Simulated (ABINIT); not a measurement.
# Excitons of CaF2 (Fluorite) on ever denser meshes, part 3 of 4

Wanted: excitons and ε₂ of CaF2 (Fluorite), with cost.

ABINIT 10.8.3; PBE and many-body steps on it, plane waves. Known limits of the many-body steps: not at the basis limit; coarse k mesh; bindings not settled in the k mesh.

So far. Step 9 (k mesh (6×6×6)): The lowest state lies at 9.491 eV, 1.087 eV under the direct gap. Step 10 (Empty states on the mesh, 8×8×8 mesh, 24 bands): On this mesh the gap is 7.332 eV.

### 11. k mesh (8×8×8)

This step: Bethe-Salpeter equation on PBE with a scissors shift, plane waves, norm-conserving pseudopotentials.

Contents of run.abi:

```
acell 3*1.0 Angstrom
rprim 
  0.000000000000 2.731000000000 2.731000000000
  2.731000000000 0.000000000000 2.731000000000
  2.731000000000 2.731000000000 -0.000000000000
ntypat 2
znucl 20 9
natom 3
typat 1 2 2
xred 
  0.000000000000 0.000000000000 0.000000000000
  0.250000000000 0.250000000000 0.250000000000
  0.750000000000 0.750000000000 0.750000000000
pp_dirpath "pseudos"
pseudos "Ca.upf, F.upf"
ecut 36
ngkpt 8 8 8
nshiftk 1
shiftk 0 0 0
kptopt 1
chksymbreak 0
istwfk *1
occopt 1
irdwfk 1
optdriver 99
bs_calctype 1
mbpt_sciss 2.993 eV
bs_loband 10
nband 13
bs_exchange_term 1
bs_coulomb_term 21
bs_coupling 0
bs_algorithm 1
bs_freq_mesh 0 14 0.1 eV
zcut 0.1 eV
ecuteps 3
ecutwfn 18
inclvkb 2
mdf_epsinf 2.27
irdden 1
indata_prefix "in"
outdata_prefix "out"
tmpdata_prefix "tmp"
```

Launch:

```console
> OMP_NUM_THREADS=1 mpirun -n 4 abinit run.abi > log
```

Numbers of over 12 decimals in the logs are rounded to 6 here.

The program printed:

```text
.Version 10.8.3 of ABINIT. v10.8.2 released Aug 2026.

 Symmetries : space group Fm -3 m (#225); Bravais cF (face-center cubic)
[... echo of the input left out ...]
== DATASET  1 ==================================================================
-   mpi_nproc: 4, omp_nthreads: 1 (-1 if OMP is not activated)

--- !DatasetInfo
iteration_state: {dtset: 1, }
dimensions: {natom: 3, nkpt: 29, mband: 13, nsppol: 1, nspinor: 1, nspden: 1, mpw: 1018, }
cutoff_energies: {ecut:  18.0, pawecutdg:  -1.0, }
[...]
Writing KS-RPA macroscopic dielectric function without local fields to file: out_RPA_NLF_MDF
 Writing GW-RPA macroscopic dielectric function without local fields to file: out_GW_NLF_MDF
 Writing EXC Macroscopic dielectric function to file: out_EXC_MDF

== END DATASET(S) ==============================================================
================================================================================

 -outvars: echo values of variables after computation  --------
           etotal      0.0000000000E+00
            nband          13
             nkpt          29
          spgroup         225
 [... the other variables as echoed above ...]

 Calculation completed.
```

Run time: 31 s. Hardware: 4 MPI ranks of Arm Neoverse V2, shared host; peak memory 0.5 GiB; 2.1 min of CPU time.

This step gave:

```yaml
direct_gap_of_the_transition_levels: 10.58 eV
transitions_in_the_window: 1536
first_strong_exciton_over_a_fiftieth_of_the_strongest_listed: 9.566 eV
lowest_state: 9.566 eV
binding_of_the_lowest_state_below_the_direct_gap: 1.012 eV
coulomb_term_of_one_mesh_cell: 0.6539 eV
```

The binding is 1.5 times the screened Coulomb term of one mesh cell (0.65 eV), so it is not shown settled.

The lowest state lies at 9.566 eV, 1.012 eV under the direct gap.

The window of bands is narrower than in the first exciton run, so this row is not like for like with it.

### 12. Empty states on the mesh, 10×10×10 mesh, 24 bands

This step: DFT, PBE, plane waves, norm-conserving pseudopotentials.

run.abi, as its differences from that of step 11:

```diff
@@ -16,3 +16,3 @@
 ecut 36
-ngkpt 8 8 8
+ngkpt 10 10 10
 nshiftk 1
@@ -21,21 +21,10 @@
 chksymbreak 0
+iscf -2
+irdden 1
 istwfk *1
-occopt 1
-irdwfk 1
-optdriver 99
-bs_calctype 1
-mbpt_sciss 2.993 eV
-bs_loband 10
-nband 13
-bs_exchange_term 1
-bs_coulomb_term 21
-bs_coupling 0
-bs_algorithm 1
-bs_freq_mesh 0 14 0.1 eV
-zcut 0.1 eV
-ecuteps 3
-ecutwfn 18
-inclvkb 2
-mdf_epsinf 2.27
-irdden 1
+nband 24
+nbdbuf 4
+tolwfr 1e-09
+nstep 60
+prtvol 0
 indata_prefix "in"
```

The program printed:

```text
.Version 10.8.3 of ABINIT. v10.8.2 released Aug 2026.

 Symmetries : space group Fm -3 m (#225); Bravais cF (face-center cubic)
[... echo of the input left out ...]
== DATASET  1 ==================================================================
-   mpi_nproc: 4, omp_nthreads: 1 (-1 if OMP is not activated)

--- !DatasetInfo
iteration_state: {dtset: 1, }
dimensions: {natom: 3, nkpt: 47, mband: 24, nsppol: 1, nspinor: 1, nspden: 1, mpw: 2874, }
cutoff_energies: {ecut:  36.0, pawecutdg:  -1.0, }
[...]
-1.27968   -0.68522   -0.65691   -0.57890   -0.57890   -0.57890   -0.03237   -0.03237
  -0.03237    0.03516    0.03516    0.03516    0.31390    0.38217    0.38217    0.45720
   0.45720    0.45720    0.66866    0.66866    0.66866    0.88587    0.91338    0.91345
 prteigrs : prtvol=0 or 1, do not print more k-points.

== END DATASET(S) ==============================================================
================================================================================

 -outvars: echo values of variables after computation  --------
            nband          24
             nkpt          47
          spgroup         225
 [... the other variables as echoed above ...]

 Calculation completed.
```

Wall time 11 s (4 MPI ranks); peak memory 0.29 GiB.

Numbers from this step:

| Item | Value |
| --- | --- |
| gap | 7.332 eV |
| k of the valence top | 0.5, 0.5, 0 |
| k of the conduction bottom | 0, 0, 0 |
| least direct gap | 7.585 eV |
| k points computed | 47 |
| lowest point of the top converged band, above the valence top | 15.29 eV |

On this mesh the gap is 7.332 eV.

### 13. k mesh (10×10×10)

This step: Bethe-Salpeter equation on PBE with a scissors shift, plane waves, norm-conserving pseudopotentials.

run.abi, as its differences from that of step 12:

```diff
@@ -21,10 +21,21 @@
 chksymbreak 0
-iscf -2
+istwfk *1
+occopt 1
+irdwfk 1
+optdriver 99
+bs_calctype 1
+mbpt_sciss 2.993 eV
+bs_loband 10
+nband 13
+bs_exchange_term 1
+bs_coulomb_term 21
+bs_coupling 0
+bs_algorithm 1
+bs_freq_mesh 0 14 0.1 eV
+zcut 0.1 eV
+ecuteps 3
+ecutwfn 18
+inclvkb 2
+mdf_epsinf 2.27
 irdden 1
-istwfk *1
-nband 24
-nbdbuf 4
-tolwfr 1e-09
-nstep 60
-prtvol 0
 indata_prefix "in"
```

The program printed:

```text
.Version 10.8.3 of ABINIT. v10.8.2 released Aug 2026.

 Symmetries : space group Fm -3 m (#225); Bravais cF (face-center cubic)
[... echo of the input left out ...]
== DATASET  1 ==================================================================
-   mpi_nproc: 4, omp_nthreads: 1 (-1 if OMP is not activated)

--- !DatasetInfo
iteration_state: {dtset: 1, }
dimensions: {natom: 3, nkpt: 47, mband: 13, nsppol: 1, nspinor: 1, nspden: 1, mpw: 1014, }
cutoff_energies: {ecut:  18.0, pawecutdg:  -1.0, }
[...]
Writing KS-RPA macroscopic dielectric function without local fields to file: out_RPA_NLF_MDF
 Writing GW-RPA macroscopic dielectric function without local fields to file: out_GW_NLF_MDF
 Writing EXC Macroscopic dielectric function to file: out_EXC_MDF

== END DATASET(S) ==============================================================
================================================================================

 -outvars: echo values of variables after computation  --------
           etotal      0.0000000000E+00
            nband          13
             nkpt          47
          spgroup         225
 [... the other variables as echoed above ...]

 Calculation completed.
```

Wall time 2.6 min (4 MPI ranks); peak memory 0.76 GiB.

Numbers from this step:

```yaml
direct_gap_of_the_transition_levels: 10.58 eV
transitions_in_the_window: 3000
first_strong_exciton_over_a_fiftieth_of_the_strongest_listed: 9.580 eV
lowest_state: 9.580 eV
binding_of_the_lowest_state_below_the_direct_gap: 0.9984 eV
coulomb_term_of_one_mesh_cell: 0.5231 eV
```

The binding is 1.9 times the screened Coulomb term of one mesh cell (0.52 eV), so it is not shown settled.

The lowest state lies at 9.580 eV, 0.998 eV under the direct gap.

The ε₂ has structure finer than the step of the table below, so its rows give means over 0.5 eV, whole bins alone (the curve runs from 0 to 13.9 eV). Peaks (eV: height): BSE 9.60: 2.26; no electron-hole interaction 10.90: 0.492, 11.50: 0.739, 12.20: 0.728, 12.80: 0.671; Kohn-Sham, no shift 7.90: 0.486, 8.50: 0.744, 9.20: 0.719, 9.80: 0.665.

Mean over the three Cartesian directions of q; broadening 0.1 eV; transition window only. Limits: finite bands, cutoff and mesh; exciton not shown settled in the k mesh. Table of ε₂ by photon energy; means over each step:

```
photon energy (eV)      BSE  no electron-hole interaction  Kohn-Sham, no shift
               0.5   8.0e-5                        6.0e-5               1.2e-4
               1.0   1.6e-4                        1.0e-4               2.6e-4
               1.5   2.6e-4                        1.6e-4               3.9e-4
               2.0   3.6e-4                        2.0e-4               5.4e-4
               2.5   4.6e-4                        3.0e-4               7.3e-4
               3.0   5.9e-4                        3.5e-4               9.3e-4
               3.5   7.3e-4                        4.2e-4              0.00122
               4.0   9.2e-4                        5.2e-4              0.00157
               4.5  0.00117                        6.4e-4              0.00204
               5.0  0.00147                        7.6e-4              0.00274
               5.5  0.00190                        9.2e-4              0.00377
               6.0  0.00244                       0.00113              0.00550
               6.5  0.00327                       0.00138              0.00888
               7.0  0.00458                       0.00172               0.0177
               7.5  0.00691                       0.00220               0.0819
               8.0   0.0117                       0.00285                0.338
               8.5   0.0244                       0.00389                0.550
               9.0   0.0914                       0.00564                0.599
               9.5     1.07                       0.00900                0.587
              10.0    0.312                        0.0180                0.393
              10.5    0.242                        0.0845               0.0543
              11.0    0.248                         0.341               0.0167
              11.5    0.305                         0.552              0.00877
              12.0    0.239                         0.601              0.00558
              12.5   0.0889                         0.586              0.00389
              13.0   0.0201                         0.385              0.00288
              13.5  0.00749                        0.0530              0.00221
```

The window of bands is narrower than in the first exciton run, so this row is not like for like with it.

### 14. Empty states on the mesh, 12×12×12 mesh, 24 bands

This step: DFT, PBE, plane waves, norm-conserving pseudopotentials.

run.abi, as its differences from that of step 13:

```diff
@@ -16,3 +16,3 @@
 ecut 36
-ngkpt 10 10 10
+ngkpt 12 12 12
 nshiftk 1
@@ -21,21 +21,10 @@
 chksymbreak 0
+iscf -2
+irdden 1
 istwfk *1
-occopt 1
-irdwfk 1
-optdriver 99
-bs_calctype 1
-mbpt_sciss 2.993 eV
-bs_loband 10
-nband 13
-bs_exchange_term 1
-bs_coulomb_term 21
-bs_coupling 0
-bs_algorithm 1
-bs_freq_mesh 0 14 0.1 eV
-zcut 0.1 eV
-ecuteps 3
-ecutwfn 18
-inclvkb 2
-mdf_epsinf 2.27
-irdden 1
+nband 24
+nbdbuf 4
+tolwfr 1e-09
+nstep 60
+prtvol 0
 indata_prefix "in"
```

The program printed:

```text
.Version 10.8.3 of ABINIT. v10.8.2 released Aug 2026.

 Symmetries : space group Fm -3 m (#225); Bravais cF (face-center cubic)
[... echo of the input left out ...]
== DATASET  1 ==================================================================
-   mpi_nproc: 4, omp_nthreads: 1 (-1 if OMP is not activated)

--- !DatasetInfo
iteration_state: {dtset: 1, }
dimensions: {natom: 3, nkpt: 72, mband: 24, nsppol: 1, nspinor: 1, nspden: 1, mpw: 2874, }
cutoff_energies: {ecut:  36.0, pawecutdg:  -1.0, }
[...]
-1.27968   -0.68522   -0.65691   -0.57890   -0.57890   -0.57890   -0.03237   -0.03237
  -0.03237    0.03516    0.03516    0.03516    0.31390    0.38217    0.38217    0.45720
   0.45720    0.45720    0.66866    0.66866    0.66866    0.88587    0.91338    0.91345
 prteigrs : prtvol=0 or 1, do not print more k-points.

== END DATASET(S) ==============================================================
================================================================================

 -outvars: echo values of variables after computation  --------
            nband          24
             nkpt          72
          spgroup         225
 [... the other variables as echoed above ...]

 Calculation completed.
```

The job ended after 16 s (4 MPI ranks; peak memory 0.32 GiB; 64 s of CPU time).

Numbers from this step:

```yaml
gap: 7.332 eV
k_of_the_valence_top: 0.5, 0.5, 0
k_of_the_conduction_bottom: 0, 0, 0
least_direct_gap: 7.585 eV
k_points_computed: 72
lowest_point_of_the_top_converged_band_above_the_valence_top: 15.35 eV
```

On this mesh the gap is 7.332 eV.

### 15. k mesh (12×12×12)

This step: Bethe-Salpeter equation on PBE with a scissors shift, plane waves, norm-conserving pseudopotentials.

run.abi, as its differences from that of step 14:

```diff
@@ -21,10 +21,21 @@
 chksymbreak 0
-iscf -2
+istwfk *1
+occopt 1
+irdwfk 1
+optdriver 99
+bs_calctype 1
+mbpt_sciss 2.993 eV
+bs_loband 10
+nband 13
+bs_exchange_term 1
+bs_coulomb_term 21
+bs_coupling 0
+bs_algorithm 1
+bs_freq_mesh 0 14 0.1 eV
+zcut 0.1 eV
+ecuteps 3
+ecutwfn 18
+inclvkb 2
+mdf_epsinf 2.27
 irdden 1
-istwfk *1
-nband 24
-nbdbuf 4
-tolwfr 1e-09
-nstep 60
-prtvol 0
 indata_prefix "in"
```

The program printed:

```text
.Version 10.8.3 of ABINIT. v10.8.2 released Aug 2026.

 Symmetries : space group Fm -3 m (#225); Bravais cF (face-center cubic)
[... echo of the input left out ...]
== DATASET  1 ==================================================================
-   mpi_nproc: 4, omp_nthreads: 1 (-1 if OMP is not activated)

--- !DatasetInfo
iteration_state: {dtset: 1, }
dimensions: {natom: 3, nkpt: 72, mband: 13, nsppol: 1, nspinor: 1, nspden: 1, mpw: 1018, }
cutoff_energies: {ecut:  18.0, pawecutdg:  -1.0, }
[...]
Writing KS-RPA macroscopic dielectric function without local fields to file: out_RPA_NLF_MDF
 Writing GW-RPA macroscopic dielectric function without local fields to file: out_GW_NLF_MDF
 Writing EXC Macroscopic dielectric function to file: out_EXC_MDF

== END DATASET(S) ==============================================================
================================================================================

 -outvars: echo values of variables after computation  --------
           etotal      0.0000000000E+00
            nband          13
             nkpt          72
          spgroup         225
 [... the other variables as echoed above ...]

 Calculation completed.
```

The job ended after 11 min (4 MPI ranks; peak memory 1.3 GiB; 43 min of CPU time).

This step gave:

| Quantity | Value |
| --- | --- |
| direct gap of the transition levels | 10.58 eV |
| transitions in the window | 5184 |
| first strong exciton (over a fiftieth of the strongest listed) | 9.585 eV |
| lowest state | 9.585 eV |
| binding of the lowest state below the direct gap | 0.9926 eV |
| Coulomb term of one mesh cell | 0.4359 eV |

The lowest state lies at 9.585 eV, 0.993 eV under the direct gap.

The window of bands is narrower than in the first exciton run, so this row is not like for like with it.

### 16. Triplet (no exchange term)

run.abi, as its differences from that of step 15:

```diff
@@ -16,3 +16,3 @@
 ecut 36
-ngkpt 12 12 12
+ngkpt 4 4 4
 nshiftk 1
@@ -27,6 +27,6 @@
 mbpt_sciss 2.993 eV
-bs_loband 10
-nband 13
-bs_exchange_term 1
-bs_coulomb_term 21
+bs_loband 7
+nband 15
+bs_exchange_term 0
+bs_coulomb_term 11
 bs_coupling 0
@@ -38,4 +38,3 @@
 inclvkb 2
-mdf_epsinf 2.27
-irdden 1
+irdscr 1
 indata_prefix "in"
```

The program printed:

```text
.Version 10.8.3 of ABINIT. v10.8.2 released Aug 2026.

 Symmetries : space group Fm -3 m (#225); Bravais cF (face-center cubic)
[... echo of the input left out ...]
== DATASET  1 ==================================================================
-   mpi_nproc: 4, omp_nthreads: 1 (-1 if OMP is not activated)

--- !DatasetInfo
iteration_state: {dtset: 1, }
dimensions: {natom: 3, nkpt: 8, mband: 15, nsppol: 1, nspinor: 1, nspden: 1, mpw: 1008, }
cutoff_energies: {ecut:  18.0, pawecutdg:  -1.0, }
[...]
Writing KS-RPA macroscopic dielectric function without local fields to file: out_RPA_NLF_MDF
 Writing GW-RPA macroscopic dielectric function without local fields to file: out_GW_NLF_MDF
 Writing EXC Macroscopic dielectric function to file: out_EXC_MDF

== END DATASET(S) ==============================================================
================================================================================

 -outvars: echo values of variables after computation  --------
           etotal      0.0000000000E+00
            nband          15
             nkpt           8
          spgroup         225
 [... the other variables as echoed above ...]

 Calculation completed.
```

Wall time 15 s (4 MPI ranks); peak memory 0.32 GiB.

The lowest triplet lies at 9.059 eV; without spin-orbit coupling triplets are dark, so no spectrum is read.

[end of part 3 of 4]

[Paths, hosts, dates, memory and timing lines, banners, echoed tables and standing remarks are left out of the program output.]

[Logs are printed without paths, hosts, clocks, repeated set-up lines and the standing remarks that a program may print on its own settings, such as how far it seeks lower states.]

[Runs of the session that timed out or met a known fault of the program may be left out.]

[Hosts, paths, dates, database ids (printed as entryN), source tags and the programs' standing remarks are cut or masked in the printed files.]

[G0W0 gaps are taken among the corrected bands and points alone; a level outside them can change the order at an edge.]

[Where the unnamed code stands beside ABINIT at settings called matched, ABINIT's density can come from a denser mesh and the files from another edition; pairs whose starting gaps differed by over 0.03 eV were left out, so agreement reads better than it is.]
